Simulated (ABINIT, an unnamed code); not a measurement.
# Quasiparticle gap of Ca2Sn (Fm-3m) in ABINIT, part 2 of 2

How does a plane-wave GW calculation on Ca2Sn (Fm-3m) run from the first input to the gap?

ABINIT 10.8.3.22 (patched build); PBEsol and many-body steps on it, plane waves. Known limits of the many-body steps: not at the basis limit; exchange with frozen shells missing; mesh may overstate the screening; no spin-orbit coupling; coarse k mesh.

So far. Step 2 (Ground state): The gap is indirect, with the least direct gap 0.06 eV higher. Step 3 (Empty states on the mesh, 2×2×2 mesh, 210 bands): On this mesh the gap is 0.631 eV.

### Step 4. Screening, 2×2×2 mesh, 192 bands, screening to 176.9 eV

The RPA dielectric matrix is built and inverted for each q.

This step: RPA screening on PBEsol, plane waves, norm-conserving pseudopotentials.

Input file run.abi:

```
acell 3*1.0 Angstrom
rprim 
  0.000000000000 3.780530860000 3.780530860000
  3.780530860000 0.000000000000 3.780530860000
  3.780530860000 3.780530860000 0.000000000000
ntypat 2
znucl 20 50
natom 3
typat 1 1 2
xred 
  0.750000000000 0.750000000000 0.750000000000
  0.250000000000 0.250000000000 0.250000000000
  0.000000000000 0.000000000000 0.000000000000
pp_dirpath "pseudos"
pseudos "Ca.upf, Sn.upf"
ecut 32
ngkpt 2 2 2
nshiftk 1
shiftk 0 0 0
kptopt 1
chksymbreak 0
istwfk *1
occopt 1
irdwfk 1
optdriver 3
nband 192
ecuteps 6.5
inclvkb 2
awtr 1
symchi 1
indata_prefix "in"
outdata_prefix "out"
tmpdata_prefix "tmp"
```

Command:

```
> abinit run.abi > log
```

Numbers of over 12 decimals in the logs are rounded to 6 here.

The program printed:

```text
.Version 10.8.3.22 of ABINIT. v10.8.2 released Aug 2026.

 Symmetries : space group Fm -3 m (#225); Bravais cF (face-center cubic)
[... echo of the input left out ...]
== DATASET  1 ==================================================================
-   mpi_nproc: 1, omp_nthreads: -1 (-1 if OMP is not activated)

--- !DatasetInfo
iteration_state: {dtset: 1, }
dimensions: {natom: 3, nkpt: 3, mband: 192, nsppol: 1, nspinor: 1, nspden: 1, mpw: 6346, }
cutoff_energies: {ecut:  32.0, pawecutdg:  -1.0, }
electrons: {nelect:   3.40000000E+01, charge:   0.00000000E+00, occopt:   1.00000000E+00, tsmear:   1.00000000E-02, }

 SCREENING: Calculation of the susceptibility and dielectric matrices

 Based on a program developped by R.W. Godby, V. Olevano, G. Onida, and L. Reining.
 Incorporated in ABINIT by V. Olevano, G.-M. Rignanese, and M. Torrent.
.Using double precision arithmetic ; gwpc =  8

[... cell and pseudopotentials left out ...]
--------------------------------------------------------------------------------

 ==== K-mesh for the wavefunctions ====
 Number of points in the irreducible wedge :     3
[... list of points left out ...]
 Together with 48 symmetry operations and time-reversal symmetry
 yields     8 points in the full Brillouin Zone.

 ==== Q-mesh for the screening function ====
 Number of points in the irreducible wedge :     3
[... list of points left out ...]
 Together with 48 symmetry operations and time-reversal symmetry
 yields     8 points in the full Brillouin Zone.

 setmesh: FFT mesh size selected  =    40x   40x   40
          total number of points  =        64000

 vcoul_init : cutoff-mode = AUXILIARY_FUNCTION
 q-points for optical limit:   1
     1)      0.000010    0.000020    0.000030

- screening: taking advantage of time-reversal symmetry
- Maximum band index for partially occupied states nbvw = 17
- Remaining bands to be divided among processors   nbcw = 175
- Number of bands treated by each node ~175

 Number of electrons calculated from density =   34.0000; Expected =   34.0000
 average of density, n =  0.046622
 r_s =    1.7236
 omega_plasma =   20.8282 [eV]

 calculating chi0 at frequencies [eV] :
  1    0.000000E+00    0.000000E+00
  2    0.000000E+00    2.082824E+01

--------------------------------------------------------------------------------
  q-point number  1        q = ( 0.000000, 0.000000, 0.000000) [r.l.u.]
--------------------------------------------------------------------------------
[... chi0 elements left out ...]
 For q-point:  0.000010 0.000020 0.000030
  dielectric constant =  46.4174
  dielectric constant without local fields =  59.8480

  Average fulfillment of the sum rule on Im[epsilon] for q-point    1 :     75.83  [%]
[... wings left out ...]
  q-point number  2        q = ( 0.500000, 0.000000, 0.000000) [r.l.u.]
--------------------------------------------------------------------------------
[... chi0 elements left out ...]
  Average fulfillment of the sum rule on Im[epsilon] for q-point    2 :     82.02  [%]

 [... 1 further q-points ...]
```

This step gave:

| Quantity | Value |
| --- | --- |
| ε∞ with local fields, on this mesh, along the program's q direction | 46.42 |
| the same without local fields | 59.85 |
| plasma frequency | 20.83 eV |
| plane waves in the screening matrix | 561 |

Local fields lower ε∞ by 22 %. On a Γ-centred mesh this coarse the value itself is usually too large, while a short band sum pulls it down.

### Step 5. Self-energy, 2×2×2 mesh, 192 bands, screening to 176.9 eV

The self-energy is evaluated for the states that the input lists, and the levels follow from it, in one-shot runs by the linearised quasiparticle equation.

This step: G0W0 on PBEsol, plane waves, norm-conserving pseudopotentials.

run.abi: that of step 4 with these lines changed.

```diff
@@ -24,8 +24,19 @@
 irdwfk 1
-optdriver 3
+optdriver 4
 nband 192
+gwcalctyp 0
+ecutsigx 32
+symsigma 1
+nkptgw 3
+kptgw 
+  0.5000000000 0.0000000000 0.0000000000
+  0.5000000000 0.5000000000 0.0000000000
+  0.0000000000 0.0000000000 0.0000000000
+bdgw 
+  16 19
+  16 19
+  15 20
 ecuteps 6.5
-inclvkb 2
-awtr 1
-symchi 1
+irdscr 1
+ppmodel 1
 indata_prefix "in"
```

Command:

```
> abinit run.abi > log
```

The program printed:

```text
.Version 10.8.3.22 of ABINIT. v10.8.2 released Aug 2026.

 Symmetries : space group Fm -3 m (#225); Bravais cF (face-center cubic)
[... echo of the input left out ...]
== DATASET  1 ==================================================================
-   mpi_nproc: 1, omp_nthreads: -1 (-1 if OMP is not activated)

--- !DatasetInfo
iteration_state: {dtset: 1, }
dimensions: {natom: 3, nkpt: 3, mband: 192, nsppol: 1, nspinor: 1, nspden: 1, mpw: 6346, }
cutoff_energies: {ecut:  32.0, pawecutdg:  -1.0, }
electrons: {nelect:   3.40000000E+01, charge:   0.00000000E+00, occopt:   1.00000000E+00, tsmear:   1.00000000E-02, }

 SIGMA: Calculation of the GW corrections

 Based on a program developped by R.W. Godby, V. Olevano, G. Onida, and L. Reining.
 Incorporated in ABINIT by V. Olevano, G.-M. Rignanese, and M. Torrent.
.Using double precision arithmetic ; gwpc =  8

[... cell and pseudopotentials left out ...]
--------------------------------------------------------------------------------

 ==== K-mesh for the wavefunctions ====
 Number of points in the irreducible wedge :     3
[... list of points left out ...]
 Together with 48 symmetry operations and time-reversal symmetry
 yields     8 points in the full Brillouin Zone.

 ==== Q-mesh for screening function ====
 Number of points in the irreducible wedge :     3
[... list of points left out ...]
 Together with 48 symmetry operations and time-reversal symmetry
 yields     8 points in the full Brillouin Zone.

 vcoul_init : cutoff-mode = AUXILIARY_FUNCTION
 q-points for optical limit:   1
     1)      0.000010    0.000020    0.000030
 setmesh: FFT mesh size selected  =    54x   54x   54
          total number of points  =       157464

 Number of electrons calculated from density =   34.0000; Expected =   34.0000
 average of density, n =  0.046622
 r_s =    1.7236
 omega_plasma =   20.8282 [eV]

 === KS Band Gaps ===
  >>>> For spin  1
   Minimum direct gap =   0.6951 [eV], located at k-point      :   0.5000  0.5000  0.0000
   Fundamental gap    =   0.6314 [eV], Top of valence bands at :   0.5000  0.0000  0.0000
                                       Bottom of conduction at :   0.5000  0.5000  0.0000
 SIGMA fundamental parameters:
 PLASMON POLE MODEL  1
 number of plane-waves for SigmaX                 6231
 number of plane-waves for SigmaC and W            561
 number of plane-waves for wavefunctions          6231
 number of bands                                   192
 number of independent spin polarizations            1
 number of spinorial components                      1
 number of k-points in IBZ                           3
 number of q-points in IBZ                           3
 number of symmetry operations                      48
 number of k-points in BZ                            8
 number of q-points in BZ                            8
 number of frequencies for dSigma/dE                 9
 frequency step for dSigma/dE [eV]                0.25
 number of omega for Sigma on real axis              0
 max omega for Sigma on real axis  [eV]           0.00
 zcut for avoiding poles [eV]                     0.10

 EPSILON^-1 parameters (SCR file):
 dimension of the eps^-1 matrix on file            561
 dimension of the eps^-1 matrix used               561
 number of plane-waves for wavefunctions          6231
 number of bands                                   192
 number of q-points in IBZ                           3
 number of frequencies                               2
 number of real frequencies                          1
 number of imag frequencies                          1

 matrix elements of self-energy operator (all in [eV])

 Perturbative Calculation

--- !SelfEnergy_ee
iteration_state: {dtset: 1, }
kpoint     : [   0.500,    0.000,    0.000, ]
spin       : 1
KS_gap     :    2.299
QP_gap     :    3.330
Delta_QP_KS:    1.031
data: !SigmaeeData |
     Band     E0 <VxcDFT>   SigX SigC(E0)      Z dSigC/dE  Sig(E)    E-E0       E
       16   3.441 -10.359 -11.638   0.876   0.769  -0.300 -10.670  -0.310   3.131
       17   3.441 -10.359 -11.638   0.876   0.769  -0.300 -10.670  -0.310   3.131
       18   5.741 -10.260  -4.940  -4.372   0.760  -0.316  -9.539   0.720   6.461
       19   5.741 -10.260  -4.940  -4.372   0.760  -0.316  -9.539   0.720   6.461

--- !SelfEnergy_ee
iteration_state: {dtset: 1, }
kpoint     : [   0.500,    0.500,    0.000, ]
spin       : 1
KS_gap     :    0.695
QP_gap     :    1.500
Delta_QP_KS:    0.805
data: !SigmaeeData |
     Band     E0 <VxcDFT>   SigX SigC(E0)      Z dSigC/dE  Sig(E)    E-E0       E
       16   3.378  -9.815 -11.513   1.038   0.771  -0.297 -10.324  -0.509   2.868
       17   3.378  -9.815 -11.513   1.038   0.771  -0.297 -10.324  -0.509   2.868
       18   4.073  -7.706  -3.683  -3.645   0.781  -0.281  -7.411   0.295   4.368
       19   4.956  -9.990  -4.968  -4.181   0.767  -0.304  -9.345   0.645   5.601

--- !SelfEnergy_ee
iteration_state: {dtset: 1, }
kpoint     : [   0.000,    0.000,    0.000, ]
spin       : 1
KS_gap     :    1.830
QP_gap     :    2.185
Delta_QP_KS:    0.355
data: !SigmaeeData |
     Band     E0 <VxcDFT>   SigX SigC(E0)      Z dSigC/dE  Sig(E)    E-E0       E
       15   3.235 -10.307 -11.359   0.780   0.768  -0.301 -10.516  -0.209   3.026
       16   3.235 -10.307 -11.359   0.780   0.768  -0.301 -10.516  -0.209   3.026
       17   3.235 -10.307 -11.359   0.780   0.768  -0.301 -10.516  -0.209   3.026
       18   5.065  -8.503  -4.506  -3.812   0.782  -0.279  -8.358   0.146   5.211
       19   5.329 -11.390  -5.593  -4.498   0.758  -0.320 -10.405   0.984   6.314
       20   5.329 -11.390  -5.593  -4.498   0.758  -0.320 -10.405   0.984   6.314

 New Fermi energy :        1.377959E-01 Ha ,    3.749618E+00 eV

 === QP Band Gaps ===
  >>>> For spin  1
   Minimum direct gap =   1.4997 [eV], located at k-point      :   0.5000  0.5000  0.0000
   Fundamental gap    =   1.2370 [eV], Top of valence bands at :   0.5000  0.0000  0.0000
                                       Bottom of conduction at :   0.5000  0.5000  0.0000

== END DATASET(S) ==============================================================
================================================================================

 -outvars: echo values of variables after computation  --------
           etotal      0.0000000000E+00
            nband         192
             nkpt           3
          spgroup         225
 [... the other variables as echoed above ...]

 Calculation completed.
```

Numbers from this step:

* G0W0 gap on the points computed: 1.237 eV
* starting gap on the mesh: 0.6313 eV
* k of the valence top: 0.5, 0, 0
* k of the conduction bottom: 0.5, 0.5, 0
* Z at the valence top: 0.769
* Z at the conduction bottom: 0.781
* least direct G0W0 gap on the computed points: 1.500 eV

The gap on the mesh goes from 0.63 eV to 1.24 eV, a correction of +0.61 eV.

Limits: finite bands, cutoff and mesh; exchange with frozen shells missing; no spin-orbit coupling; coarse k mesh. v1 is the top filled band, c1 the lowest empty one. The levels before and after the correction (eV, zero at the valence-band top of each column):

```csv
,conduction bottom,valence top
Kohn-Sham,0.63,0.00
G0W0,1.24,0.00
```

```csv
,level,energy (eV)
Kohn-Sham,(0.5 0 0) v2-v1,0.000
Kohn-Sham,(0.5 0 0) c1-c2,2.299
Kohn-Sham,(0.5 0.5 0) v2-v1,-0.064
Kohn-Sham,(0.5 0.5 0) c1,0.631
Kohn-Sham,(0.5 0.5 0) c2,1.515
G0W0,(0.5 0 0) v2-v1,0.000
G0W0,(0.5 0 0) c1-c2,3.330
G0W0,(0.5 0.5 0) v2-v1,-0.263
G0W0,(0.5 0.5 0) c1,1.237
G0W0,(0.5 0.5 0) c2,2.470
```

### Step 7. Summary of results

```json
{"PBEsol gap": "0.63 eV, indirect", "G0W0 gap on the mesh": "1.24 eV", "GW settings": "2×2×2 mesh, 192 bands, screening to 176.9 eV, Godby-Needs plasmon pole", "known limits": "not at the basis limit; exchange with frozen shells missing; mesh may overstate the screening; no spin-orbit coupling; coarse k mesh"}
```

**Reading.** G0W0 moves the gap on the mesh from 0.63 eV to 1.24 eV (+0.61 eV), with Z of 0.77 and 0.78 at the edges. Local fields lower the RPA ε∞ on this mesh from 59.85 to 46.42; a Γ-centred mesh this coarse tends to raise both, most where the direct gap is narrow, while a short band sum lowers them. Bands and cutoff are finite, so the gap is not at the basis limit. The miss can reach some tenths of an eV and take either sign; the mesh is an error of its own. The 2×2×2 mesh is coarse for this cell, which bears on the long-range parts of exchange and screening. The norm-conserving file of at least one element keeps a d shell over frozen s and p shells of the same row. Exchange with those shells is missing from the self-energy, an error of 0.3 to 0.9 eV in cases checked, whose sign depends on which edge lies on those atoms. The RPA ε∞ on this mesh reaches over 25; with a narrow direct gap a coarse mesh can overstate it, and the correction is then too small. The many-body steps are scalar-relativistic: spin-orbit coupling is not in them.

[Paths, hosts, dates, memory and timing lines, banners, echoed tables and standing remarks are left out of the program output.]

[Logs are printed without paths, hosts, clocks, repeated set-up lines and the standing remarks that a program may print on its own settings, such as how far it seeks lower states.]

[Runs of the session that timed out or met a known fault of the program may be left out.]

[Hosts, paths, dates, database ids (printed as entryN), source tags and the programs' standing remarks are cut or masked in the printed files.]

[G0W0 gaps are taken among the corrected bands and points alone; a level outside them can change the order at an edge.]

[Where the unnamed code stands beside ABINIT at settings called matched, ABINIT's density can come from a denser mesh and the files from another edition; pairs whose starting gaps differed by over 0.03 eV were left out, so agreement reads better than it is.]
